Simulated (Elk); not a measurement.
# Which kernel shows the exciton? All-electron spectra of Li2Se (Fm-3m), part 2 of 2

Wanted: ε₂ and ε(0) of Li2Se (Fm-3m) at five levels, with cost.

Elk 11.2.3 (patched build); PBE with a scissors shift, linear response and BSE, all-electron APW+lo. Known limits of the many-body steps: not at the basis limit; coarse k mesh; bindings not settled in the k mesh.

So far. Step 8 (Adiabatic LDA kernel): ε(0) = 3.78, tallest peak 9.45 at 7.07 eV. Step 10 (BSE): ε(0) = 4.70, tallest peak 18.7 at 5.06 eV; lowest state 4.179 eV.

## (11) BSE, triplet (no exchange term)

Level of this step: Bethe-Salpeter equation on PBE with a scissors shift, all-electron APW+lo (Elk).

The input, elk.in:

```
tasks
  185
  186
  187

xctype
  20

rgkmax
  8.5

gmaxvr
  18.0

lmaxapw
  10

lmaxo
  8

nxlo
  2

lorbcnd
  .true.

autolinengy
  .true.

tshift
  .false.

ngridk
  4 4 4

vkloff
  0.05 0.15 0.25

nempty
  10

swidth
  0.00551

scissor
  0.04994

gmaxrf
  2.5

wplot
  274 100 0
  0.0 0.5049

optcomp
  1 1
  2 2
  3 3

nvbse
  4

ncbse
  4

hxbse
  .false.

sppath
  './'

avec
  -0.0000000000 5.6739026892 5.6739026892
  5.6739026892 -0.0000000000 5.6739026892
  5.6739026892 5.6739026892 0.0000000000

atoms
  2
  'Li.in'
  2
  0.2500000000 0.2500000000 0.2500000000
  0.7500000000 0.7500000000 0.7500000000
  'Se.in'
  1
  0.0000000000 0.0000000000 0.0000000000
```

The run is started by

```bash
$ OMP_NUM_THREADS=8 elk > log
```

Numbers of over 12 decimals in the logs are rounded to 6 here.

Output:

```text
┌─────────────────────────────────┐
│ Elk code version 11.2.3 started │
└─────────────────────────────────┘

Info(readinput): the functional depends on the density's gradient
 muffin-tin radial points multiplied by    2.00000
 (not where nrmtscf is given)

┌────────────────────┐
│ Current task : 185 │
└────────────────────┘

Info(writehmlbse): setting up BSE Hamiltonian matrix
Info(hmldbse): 1 of 64 k-points
Info(hmldbse): 2 of 64 k-points
[... further progress lines ...]

Info(writehmlbse): BSE Hamiltonian matrix written to HMLBSE.OUT

┌────────────────────┐
│ Current task : 186 │
└────────────────────┘
Info(writeevbse): diagonalising the BSE Hamiltonian matrix

Info(writeevbse):
 BSE eigenvectors and eigenvalues written to EVBSE.OUT
 BSE eigenvalues written to EIGVAL_BSE.OUT

┌────────────────────┐
│ Current task : 187 │
└────────────────────┘

Info(dielectric_bse):
 dielectric tensor written to EPSILON_BSE_ij.OUT
 for components
  i = 1, j = 1
  i = 2, j = 2
  i = 3, j = 3

┌──────────────────┐
│ Elk code stopped │
└──────────────────┘
```

Wall time 32 s (8 threads of Arm Neoverse V2, shared host); peak memory 0.29 GiB.

The lowest triplet lies at 4.135 eV; without spin-orbit coupling triplets are dark, so no spectrum is read.

## (12) BSE, no direct term

elk.in: that of step 11 with these lines changed.

```diff
@@ -65,3 +65,3 @@
 
-hxbse
+hdbse
   .false.
```

The run is started by

```bash
$ OMP_NUM_THREADS=8 elk > log
```

Output:

```text
┌─────────────────────────────────┐
│ Elk code version 11.2.3 started │
└─────────────────────────────────┘

Info(readinput): the functional depends on the density's gradient
 muffin-tin radial points multiplied by    2.00000
 (not where nrmtscf is given)

┌────────────────────┐
│ Current task : 185 │
└────────────────────┘

Info(writehmlbse): setting up BSE Hamiltonian matrix
Info(hmlxbse): 1 of 64 k-points
Info(hmlxbse): 2 of 64 k-points
[... further progress lines ...]

Info(writehmlbse): BSE Hamiltonian matrix written to HMLBSE.OUT

┌────────────────────┐
│ Current task : 186 │
└────────────────────┘
Info(writeevbse): diagonalising the BSE Hamiltonian matrix

Info(writeevbse):
 BSE eigenvectors and eigenvalues written to EVBSE.OUT
 BSE eigenvalues written to EIGVAL_BSE.OUT

┌────────────────────┐
│ Current task : 187 │
└────────────────────┘

Info(dielectric_bse):
 dielectric tensor written to EPSILON_BSE_ij.OUT
 for components
  i = 1, j = 1
  i = 2, j = 2
  i = 3, j = 3

┌──────────────────┐
│ Elk code stopped │
└──────────────────┘
```

It took 14 s on 8 threads; peak memory 0.32 GiB; 1.9 min of CPU time.

ε(0) = 3.70, tallest peak 8.92 at 7.12 eV; lowest state 4.892 eV.

## (13) BSE, fewer transitions

elk.in: that of step 12 with these lines changed.

```diff
@@ -60,9 +60,6 @@
 nvbse
-  4
+  3
 
 ncbse
-  4
-
-hdbse
-  .false.
+  3
```

The run is started by

```bash
$ OMP_NUM_THREADS=8 elk > log
```

Output:

```text
┌─────────────────────────────────┐
│ Elk code version 11.2.3 started │
└─────────────────────────────────┘

Info(readinput): the functional depends on the density's gradient
 muffin-tin radial points multiplied by    2.00000
 (not where nrmtscf is given)

┌────────────────────┐
│ Current task : 185 │
└────────────────────┘

Info(writehmlbse): setting up BSE Hamiltonian matrix
Info(hmlxbse): 1 of 64 k-points
Info(hmlxbse): 7 of 64 k-points
[... further progress lines ...]

Info(writehmlbse): BSE Hamiltonian matrix written to HMLBSE.OUT

┌────────────────────┐
│ Current task : 186 │
└────────────────────┘
Info(writeevbse): diagonalising the BSE Hamiltonian matrix

Info(writeevbse):
 BSE eigenvectors and eigenvalues written to EVBSE.OUT
 BSE eigenvalues written to EIGVAL_BSE.OUT

┌────────────────────┐
│ Current task : 187 │
└────────────────────┘

Info(dielectric_bse):
 dielectric tensor written to EPSILON_BSE_ij.OUT
 for components
  i = 1, j = 1
  i = 2, j = 2
  i = 3, j = 3

┌──────────────────┐
│ Elk code stopped │
└──────────────────┘
```

The job ended after 31 s (8 threads; peak memory 0.29 GiB).

ε(0) = 4.42, tallest peak 17.9 at 5.06 eV; lowest state 4.181 eV.

## (14) BSE, beyond Tamm-Dancoff

elk.in: that of step 13 with these lines changed.

```diff
@@ -60,6 +60,9 @@
 nvbse
-  3
+  4
 
 ncbse
-  3
+  4
+
+bsefull
+  .true.
```

The run is started by

```bash
$ OMP_NUM_THREADS=8 elk > log
```

Output:

```text
┌─────────────────────────────────┐
│ Elk code version 11.2.3 started │
└─────────────────────────────────┘

Info(readinput): the functional depends on the density's gradient
 muffin-tin radial points multiplied by    2.00000
 (not where nrmtscf is given)

┌────────────────────┐
│ Current task : 185 │
└────────────────────┘

Info(writehmlbse): setting up BSE Hamiltonian matrix
Info(hmlxbse): 1 of 64 k-points
Info(hmlxbse): 2 of 64 k-points
[... further progress lines ...]

Info(writehmlbse): BSE Hamiltonian matrix written to HMLBSE.OUT

┌────────────────────┐
│ Current task : 186 │
└────────────────────┘
Info(writeevbse): diagonalising the BSE Hamiltonian matrix

Info(writeevbse):
 BSE eigenvectors and eigenvalues written to EVBSE.OUT
 BSE eigenvalues written to EIGVAL_BSE.OUT

┌────────────────────┐
│ Current task : 187 │
└────────────────────┘

Info(dielectric_bse):
 dielectric tensor written to EPSILON_BSE_ij.OUT
 for components
  i = 1, j = 1
  i = 2, j = 2
  i = 3, j = 3

┌──────────────────┐
│ Elk code stopped │
└──────────────────┘
```

Wall time 98 s (8 threads); peak memory 0.37 GiB.

ε(0) = 4.72, tallest peak 19.0 at 5.06 eV; lowest state 4.179 eV.

## (15) BSE, more valence bands than there are

elk.in: that of step 14 with these lines changed.

```diff
@@ -60,3 +60,3 @@
 nvbse
-  4
+  200
 
@@ -64,5 +64,2 @@
   4
-
-bsefull
-  .true.
```

The run is started by

```bash
$ OMP_NUM_THREADS=8 elk > log
```

Output:

```text
┌─────────────────────────────────┐
│ Elk code version 11.2.3 started │
└─────────────────────────────────┘

Info(readinput): the functional depends on the density's gradient
 muffin-tin radial points multiplied by    2.00000
 (not where nrmtscf is given)

┌────────────────────┐
│ Current task : 185 │
└────────────────────┘

Error(genidxbse): not enough valence states, reduce nvbse
```

Elapsed: 0.42 s, on 8 threads; peak memory 0.12 GiB.

The run stopped with an error after 0.42 s.

The program's words: Error(genidxbse): not enough valence states, reduce nvbse

The fault put into this input: more valence bands than there are.

## (16) The spectra together

All on the shifted 4×4×4 mesh, broadened by 0.15 eV. Times are wall times on 8 threads of Arm Neoverse V2, shared host, good to a factor of about two. BSE times leave out the screening step.

| level | ε(0) | tallest peak (eV) | height | lowest state (eV) | binding (eV) | time |
| --- | --- | --- | --- | --- | --- | --- |
| independent particles | 4.24 | 7.07 | 12.7 | - | - | 1.8 s |
| RPA with local fields | 3.64 | 7.07 | 8.85 | - | - | 4.7 s |
| bootstrap kernel | 4.15 | 6.32 | 11.3 | - | - | 4.8 s |
| adiabatic LDA kernel | 3.78 | 7.07 | 9.45 | - | - | 6.3 s |
| BSE | 4.70 | 5.06 | 18.7 | 4.179 | 0.704 | 43 s |
| BSE, triplet (no exchange term) | - | - | - | 4.135 | 0.748 | 32 s |
| BSE, no direct term | 3.70 | 7.12 | 8.92 | 4.892 | -0.009 | 14 s |
| BSE, fewer transitions | 4.42 | 5.06 | 17.9 | 4.181 | 0.702 | 31 s |
| BSE, beyond Tamm-Dancoff | 4.72 | 5.06 | 19.0 | 4.179 | 0.704 | 98 s |

## (17) Summary of results

```json
{
  "PBE gap": "2.98 eV",
  "TB09 gap": "4.14 eV (loop not fully converged; the shift rests on it)",
  "lowest exciton, BSE": "4.18 eV (not settled in the k mesh)",
  "kernel nearest to BSE": "bootstrap kernel"
}
```

Judged by the weight under ε₂ up to 1 eV above the direct gap, bootstrap kernel comes nearest to BSE (35 % of it); the others hold 17 % (independent particles), 16 % (adiabatic LDA kernel) and 15 % (RPA with local fields). BSE puts the lowest exciton at 4.18 eV, 0.70 eV under the least direct gap on this mesh; one mesh cell's Coulomb term is 0.74 eV, so the binding is not shown settled. Local fields lower ε(0) from 4.24 to 3.64. BSE gives 4.70 from its narrow window of bands, against 3.70 without the direct term. No kernel puts its tallest peak under the direct gap; smaller peaks under it are not judged by this test. The variant «triplet (no exchange term)» moves the lowest state by −0.044 eV. The variant «no direct term» moves the lowest state by +0.713 eV. The variant «fewer transitions» moves the lowest state by +0.002 eV. The variant «beyond Tamm-Dancoff» moves the lowest state by under 1 meV. The mesh is coarse, so peak shapes are jagged and only trends between levels carry over. The shifted mesh breaks the symmetry, so axes that should agree can differ.

[Paths, hosts, dates, memory and timing lines, banners, echoed tables and standing remarks are left out of the program output.]

[Logs are printed without paths, hosts, clocks, repeated set-up lines and the standing remarks that a program may print on its own settings, such as how far it seeks lower states.]

[Runs of the session that timed out or met a known fault of the program may be left out.]

[Hosts, paths, dates, database ids (printed as entryN), source tags and the programs' standing remarks are cut or masked in the printed files.]
